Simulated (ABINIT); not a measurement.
**A GW run on CsAuBr3 (I4/mmm) in ABINIT, with inputs changed**

Aim: change inputs of a GW run on CsAuBr3 (I4/mmm) and see what moves.

Method: LDA and many-body steps on it, plane waves, in ABINIT 10.8.3.

## 1. The structure

The structure is tetragonal, space group I4/mmm (No. 139). The conventional cell has a = 7.759 Å, b = 7.759 Å, c = 11.308 Å, α = 90.00°, β = 90.00°, γ = 90.00°. Cs has 12 Br at 3.90 to 3.95 Å nearest. Nearest to Au lie 4 Br at 2.44 Å. Au has 6 Br at 2.40 to 3.05 Å nearest. Nearest to Br lie 2 Au at 2.44 to 3.05 Å and 4 Cs at 3.95 Å. Nearest to Br lie 2 Au at 2.40 to 3.25 Å and 4 Cs at 3.90 Å. Farther neighbours and most contacts between anions are not listed.

The cell and positions come from the Crystallography Open Database and are kept as given unless a step says otherwise. Spin-orbit coupling is left out unless a step names it.

## 2. Screening, 2×2×2 mesh, 204 bands, screening to 114.3 eV

This step: ABINIT 10.8.3; RPA screening on LDA, plane waves, norm-conserving pseudopotentials.

The RPA dielectric matrix is built and inverted for each q.

run.abi reads:

```
acell 3*1.0 Angstrom
rprim 
  -3.879600000000 3.879600000000 5.653950000000
  3.879600000000 -3.879600000000 5.653950000000
  3.879600000000 3.879600000000 -5.653950000000
ntypat 3
znucl 55 79 35
natom 10
typat 1 1 2 2 3 3 3 3 3 3
xred 
  0.750000000000 0.250000000000 0.500000000000
  0.250000000000 0.750000000000 0.500000000000
  0.000000000000 0.000000000000 0.000000000000
  0.500000000000 0.500000000000 0.000000000000
  0.222000000000 0.222000000000 0.444000000000
  0.222000000000 0.778000000000 0.000000000000
  0.778000000000 0.778000000000 0.556000000000
  0.778000000000 0.222000000000 0.000000000000
  0.712200000000 0.712200000000 0.000000000000
  0.287800000000 0.287800000000 0.000000000000
pp_dirpath "pseudos"
pseudos "Cs.upf, Au.upf, Br.upf"
ecut 28
ngkpt 2 2 2
nshiftk 1
shiftk 0 0 0
kptopt 1
chksymbreak 0
istwfk *1
occopt 1
irdwfk 1
optdriver 3
nband 204
ecuteps 4.2
inclvkb 2
awtr 1
symchi 1
indata_prefix "in"
outdata_prefix "out"
tmpdata_prefix "tmp"
```

Run with:

```sh
$ OMP_NUM_THREADS=1 mpirun -n 4 abinit run.abi > log
```

The program printed:

```text
.Version 10.8.3 of ABINIT. v10.8.2 released Aug 2026.

 Symmetries : space group I4/m m m (#139); Bravais tI (body-center tetrag.)
[... echo of the input left out ...]
== DATASET  1 ==================================================================
-   mpi_nproc: 4, omp_nthreads: 1 (-1 if OMP is not activated)

--- !DatasetInfo
iteration_state: {dtset: 1, }
dimensions: {natom: 10, nkpt: 4, mband: 204, nsppol: 1, nspinor: 1, nspden: 1, mpw: 16300, }
cutoff_energies: {ecut:  28.0, pawecutdg:  -1.0, }
electrons: {nelect:   9.80000000E+01, charge:   0.00000000E+00, occopt:   1.00000000E+00, tsmear:   1.00000000E-02, }

 SCREENING: Calculation of the susceptibility and dielectric matrices

 Based on a program developped by R.W. Godby, V. Olevano, G. Onida, and L. Reining.
 Incorporated in ABINIT by V. Olevano, G.-M. Rignanese, and M. Torrent.
.Using double precision arithmetic ; gwpc =  8

[... cell and pseudopotentials left out ...]
--------------------------------------------------------------------------------

 ==== K-mesh for the wavefunctions ====
 Number of points in the irreducible wedge :     4
[... list of points left out ...]
 Together with 16 symmetry operations and time-reversal symmetry
 yields     8 points in the full Brillouin Zone.

 ==== Q-mesh for the screening function ====
 Number of points in the irreducible wedge :     4
[... list of points left out ...]
 Together with 16 symmetry operations and time-reversal symmetry
 yields     8 points in the full Brillouin Zone.

 setmesh: FFT mesh size selected  =    45x   45x   45
          total number of points  =        91125

 vcoul_init : cutoff-mode = AUXILIARY_FUNCTION
 q-points for optical limit:   1
     1)      0.000010    0.000020    0.000030

- screening: taking advantage of time-reversal symmetry
- Maximum band index for partially occupied states nbvw = 49
- Remaining bands to be divided among processors   nbcw = 155
- Number of bands treated by each node ~38

 Number of electrons calculated from density =   98.0000; Expected =   98.0000
 average of density, n =  0.042662
 r_s =    1.7754
 omega_plasma =   19.9240 [eV]

 calculating chi0 at frequencies [eV] :
  1    0.000000E+00    0.000000E+00
  2    0.000000E+00    1.992404E+01

--------------------------------------------------------------------------------
  q-point number  1        q = ( 0.000000, 0.000000, 0.000000) [r.l.u.]
--------------------------------------------------------------------------------
[... chi0 elements left out ...]
 For q-point:  0.000010 0.000020 0.000030
  dielectric constant =  21.1439
  dielectric constant without local fields =  25.7426

  Average fulfillment of the sum rule on Im[epsilon] for q-point    1 :     56.57  [%]
[... wings left out ...]
  q-point number  2        q = ( 0.500000, 0.000000, 0.000000) [r.l.u.]
--------------------------------------------------------------------------------
[... chi0 elements left out ...]
  Average fulfillment of the sum rule on Im[epsilon] for q-point    2 :     63.16  [%]

 [... 2 further q-points ...]
```

It took 5.5 min on 4 MPI ranks of Intel Xeon Platinum 8488C (Sapphire Rapids), shared host; peak memory 4 GiB.

This step gave:

* ε∞ with local fields, on this mesh, along the program's q direction: 21.14
* the same without local fields: 25.74
* plasma frequency: 19.92 eV
* plane waves in the screening matrix: 941

Local fields lower ε∞ by 18 %. On a Γ-centred mesh this coarse the value itself is usually too large, while a short band sum pulls it down.

## 3. Base

The self-energy is evaluated for the states that the input lists, and the levels follow from it, in one-shot runs by the linearised quasiparticle equation.

This step: G0W0 on LDA, plane waves, norm-conserving pseudopotentials.

run.abi: that of step 2 with these lines changed.

```diff
@@ -31,8 +31,17 @@
 irdwfk 1
-optdriver 3
+optdriver 4
 nband 204
+gwcalctyp 0
+ecutsigx 28
+symsigma 1
+nkptgw 2
+kptgw 
+  0.5000000000 0.0000000000 0.0000000000
+  0.0000000000 0.0000000000 0.0000000000
+bdgw 
+  48 51
+  48 51
 ecuteps 4.2
-inclvkb 2
-awtr 1
-symchi 1
+irdscr 1
+ppmodel 1
 indata_prefix "in"
```

The program printed:

```text
.Version 10.8.3 of ABINIT. v10.8.2 released Aug 2026.

 Symmetries : space group I4/m m m (#139); Bravais tI (body-center tetrag.)
[... echo of the input left out ...]
== DATASET  1 ==================================================================
-   mpi_nproc: 4, omp_nthreads: 1 (-1 if OMP is not activated)

--- !DatasetInfo
iteration_state: {dtset: 1, }
dimensions: {natom: 10, nkpt: 4, mband: 204, nsppol: 1, nspinor: 1, nspden: 1, mpw: 16300, }
cutoff_energies: {ecut:  28.0, pawecutdg:  -1.0, }
electrons: {nelect:   9.80000000E+01, charge:   0.00000000E+00, occopt:   1.00000000E+00, tsmear:   1.00000000E-02, }

 SIGMA: Calculation of the GW corrections

 Based on a program developped by R.W. Godby, V. Olevano, G. Onida, and L. Reining.
 Incorporated in ABINIT by V. Olevano, G.-M. Rignanese, and M. Torrent.
.Using double precision arithmetic ; gwpc =  8

[... cell and pseudopotentials left out ...]
--------------------------------------------------------------------------------

 ==== K-mesh for the wavefunctions ====
 Number of points in the irreducible wedge :     4
[... list of points left out ...]
 Together with 16 symmetry operations and time-reversal symmetry
 yields     8 points in the full Brillouin Zone.

 ==== Q-mesh for screening function ====
 Number of points in the irreducible wedge :     4
[... list of points left out ...]
 Together with 16 symmetry operations and time-reversal symmetry
 yields     8 points in the full Brillouin Zone.

 vcoul_init : cutoff-mode = AUXILIARY_FUNCTION
 q-points for optical limit:   1
     1)      0.000010    0.000020    0.000030
 setmesh: FFT mesh size selected  =   120x  120x  120
          total number of points  =      1728000

 Number of electrons calculated from density =   98.0000; Expected =   98.0000
 average of density, n =  0.042662
 r_s =    1.7754
 omega_plasma =   19.9240 [eV]

 === KS Band Gaps ===
  >>>> For spin  1
   Minimum direct gap =   0.9500 [eV], located at k-point      :   0.5000  0.0000  0.0000
   Fundamental gap    =   0.9500 [eV], Top of valence bands at :   0.5000  0.0000  0.0000
                                       Bottom of conduction at :   0.5000  0.0000  0.0000
 SIGMA fundamental parameters:
 PLASMON POLE MODEL  1
 number of plane-waves for SigmaX                16297
 number of plane-waves for SigmaC and W            941
 number of plane-waves for wavefunctions         16297
 number of bands                                   204
 number of independent spin polarizations            1
 number of spinorial components                      1
 number of k-points in IBZ                           4
 number of q-points in IBZ                           4
 number of symmetry operations                      16
 number of k-points in BZ                            8
 number of q-points in BZ                            8
 number of frequencies for dSigma/dE                 9
 frequency step for dSigma/dE [eV]                0.25
 number of omega for Sigma on real axis              0
 max omega for Sigma on real axis  [eV]           0.00
 zcut for avoiding poles [eV]                     0.10

 EPSILON^-1 parameters (SCR file):
 dimension of the eps^-1 matrix on file            941
 dimension of the eps^-1 matrix used               941
 number of plane-waves for wavefunctions         16297
 number of bands                                   204
 number of q-points in IBZ                           4
 number of frequencies                               2
 number of real frequencies                          1
 number of imag frequencies                          1

 matrix elements of self-energy operator (all in [eV])

 Perturbative Calculation

--- !SelfEnergy_ee
iteration_state: {dtset: 1, }
kpoint     : [   0.500,    0.000,    0.000, ]
spin       : 1
KS_gap     :    0.950
QP_gap     :    1.714
Delta_QP_KS:    0.764
data: !SigmaeeData |
     Band     E0 <VxcDFT>   SigX SigC(E0)      Z dSigC/dE  Sig(E)    E-E0       E
       48   1.429 -15.325 -18.836   3.533   0.764  -0.309 -15.308   0.017   1.446
       49   1.889 -16.374 -18.623   2.769   0.777  -0.286 -15.969   0.405   2.294
       50   2.839 -16.176 -13.583  -1.098   0.781  -0.280 -15.008   1.168   4.008
       51   5.551 -12.920  -8.471  -2.752   0.797  -0.255 -11.568   1.353   6.904

--- !SelfEnergy_ee
iteration_state: {dtset: 1, }
kpoint     : [   0.000,    0.000,    0.000, ]
spin       : 1
KS_gap     :    2.153
QP_gap     :    3.416
Delta_QP_KS:    1.264
data: !SigmaeeData |
     Band     E0 <VxcDFT>   SigX SigC(E0)      Z dSigC/dE  Sig(E)    E-E0       E
       48   1.569 -14.464 -17.937   3.397   0.770  -0.299 -14.522  -0.059   1.511
       49   1.569 -14.464 -17.937   3.397   0.770  -0.299 -14.522  -0.059   1.511
       50   3.722 -17.770 -15.016  -1.118   0.737  -0.357 -16.565   1.205   4.927
       51   4.837 -14.850 -11.061  -2.106   0.795  -0.258 -13.513   1.337   6.174

== END DATASET(S) ==============================================================
================================================================================

 -outvars: echo values of variables after computation  --------
           etotal      0.0000000000E+00
            nband         204
             nkpt           4
          spgroup         139
 [... the other variables as echoed above ...]

 Calculation completed.
```

It took 1.8 min on 4 MPI ranks; peak memory 8.7 GiB.

This step gave:

| Item | Value |
| --- | --- |
| G0W0 gap on the points computed | 1.714 eV |
| starting gap on the mesh | 0.9502 eV |
| k of the valence top | 0.5, 0, 0 |
| k of the conduction bottom | 0.5, 0, 0 |
| Z at the valence top | 0.777 |
| Z at the conduction bottom | 0.781 |
| least direct G0W0 gap on the computed points | 1.714 eV |

The gap on the mesh goes from 0.95 eV to 1.71 eV, a correction of +0.76 eV.

## 4. Exchange cutoff

run.abi: that of step 3 with these lines changed.

```diff
@@ -34,3 +34,3 @@
 gwcalctyp 0
-ecutsigx 28
+ecutsigx 4.2
 symsigma 1
```

The program printed:

```text
.Version 10.8.3 of ABINIT. v10.8.2 released Aug 2026.

 Symmetries : space group I4/m m m (#139); Bravais tI (body-center tetrag.)
[... echo of the input left out ...]
== DATASET  1 ==================================================================
-   mpi_nproc: 4, omp_nthreads: 1 (-1 if OMP is not activated)

--- !DatasetInfo
iteration_state: {dtset: 1, }
dimensions: {natom: 10, nkpt: 4, mband: 204, nsppol: 1, nspinor: 1, nspden: 1, mpw: 16300, }
cutoff_energies: {ecut:  28.0, pawecutdg:  -1.0, }
electrons: {nelect:   9.80000000E+01, charge:   0.00000000E+00, occopt:   1.00000000E+00, tsmear:   1.00000000E-02, }

 SIGMA: Calculation of the GW corrections

 Based on a program developped by R.W. Godby, V. Olevano, G. Onida, and L. Reining.
 Incorporated in ABINIT by V. Olevano, G.-M. Rignanese, and M. Torrent.
.Using double precision arithmetic ; gwpc =  8

[... cell and pseudopotentials left out ...]
--------------------------------------------------------------------------------

 ==== K-mesh for the wavefunctions ====
 Number of points in the irreducible wedge :     4
[... list of points left out ...]
 Together with 16 symmetry operations and time-reversal symmetry
 yields     8 points in the full Brillouin Zone.

 ==== Q-mesh for screening function ====
 Number of points in the irreducible wedge :     4
[... list of points left out ...]
 Together with 16 symmetry operations and time-reversal symmetry
 yields     8 points in the full Brillouin Zone.

 vcoul_init : cutoff-mode = AUXILIARY_FUNCTION
 q-points for optical limit:   1
     1)      0.000010    0.000020    0.000030
 setmesh: FFT mesh size selected  =    45x   45x   45
          total number of points  =        91125

 Number of electrons calculated from density =   98.0000; Expected =   98.0000
[...]
number of omega for Sigma on real axis              0
 max omega for Sigma on real axis  [eV]           0.00
 zcut for avoiding poles [eV]                     0.10

 EPSILON^-1 parameters (SCR file):
 dimension of the eps^-1 matrix on file            941
 dimension of the eps^-1 matrix used               941
 number of plane-waves for wavefunctions         16297
 number of bands                                   204
 number of q-points in IBZ                           4
 number of frequencies                               2
 number of real frequencies                          1
 number of imag frequencies                          1

 matrix elements of self-energy operator (all in [eV])

 Perturbative Calculation

--- !SelfEnergy_ee
iteration_state: {dtset: 1, }
kpoint     : [   0.500,    0.000,    0.000, ]
spin       : 1
KS_gap     :    0.950
QP_gap     :    1.696
Delta_QP_KS:    0.746
data: !SigmaeeData |
     Band     E0 <VxcDFT>   SigX SigC(E0)      Z dSigC/dE  Sig(E)    E-E0       E
       48   1.429 -15.325 -17.615   3.533   0.764  -0.309 -14.375   0.950   2.379
       49   1.889 -16.374 -16.965   2.769   0.777  -0.286 -14.681   1.693   3.582
       50   2.839 -16.176 -11.957  -1.098   0.781  -0.280 -13.737   2.439   5.278
[...]
--- !SelfEnergy_ee
iteration_state: {dtset: 1, }
kpoint     : [   0.000,    0.000,    0.000, ]
spin       : 1
KS_gap     :    2.153
QP_gap     :    4.356
Delta_QP_KS:    2.203
data: !SigmaeeData |
     Band     E0 <VxcDFT>   SigX SigC(E0)      Z dSigC/dE  Sig(E)    E-E0       E
[...]
50   3.722 -17.770 -12.912  -1.118   0.737  -0.357 -15.014   2.756   6.478
       51   4.837 -14.850  -9.598  -2.106   0.795  -0.258 -12.350   2.500   7.337

== END DATASET(S) ==============================================================
================================================================================

 -outvars: echo values of variables after computation  --------
           etotal      0.0000000000E+00
            nband         204
             nkpt           4
          spgroup         139
 [... the other variables as echoed above ...]

 Calculation completed.
```

Elapsed: 75 s, on 4 MPI ranks; peak memory 2.8 GiB.

This step gave:

- G0W0 gap on the points computed: 1.696 eV
- starting gap on the mesh: 0.9502 eV
- k of the valence top: 0.5, 0, 0
- k of the conduction bottom: 0.5, 0, 0
- Z at the valence top: 0.777
- Z at the conduction bottom: 0.781
- least direct G0W0 gap on the computed points: 1.696 eV

[end of part 1 of 2]

[Paths, hosts, dates, memory and timing lines, banners, echoed tables and standing remarks are left out of the program output.]

[Logs are printed without paths, hosts, clocks, repeated set-up lines and the standing remarks that a program may print on its own settings, such as how far it seeks lower states.]

[Runs of the session that timed out or met a known fault of the program may be left out.]

[Hosts, paths, dates, database ids (printed as entryN), source tags and the programs' standing remarks are cut or masked in the printed files.]

[G0W0 gaps are taken among the corrected bands and points alone; a level outside them can change the order at an edge.]

[Where the unnamed code stands beside ABINIT at settings called matched, ABINIT's density can come from a denser mesh and the files from another edition; pairs whose starting gaps differed by over 0.03 eV were left out, so agreement reads better than it is.]
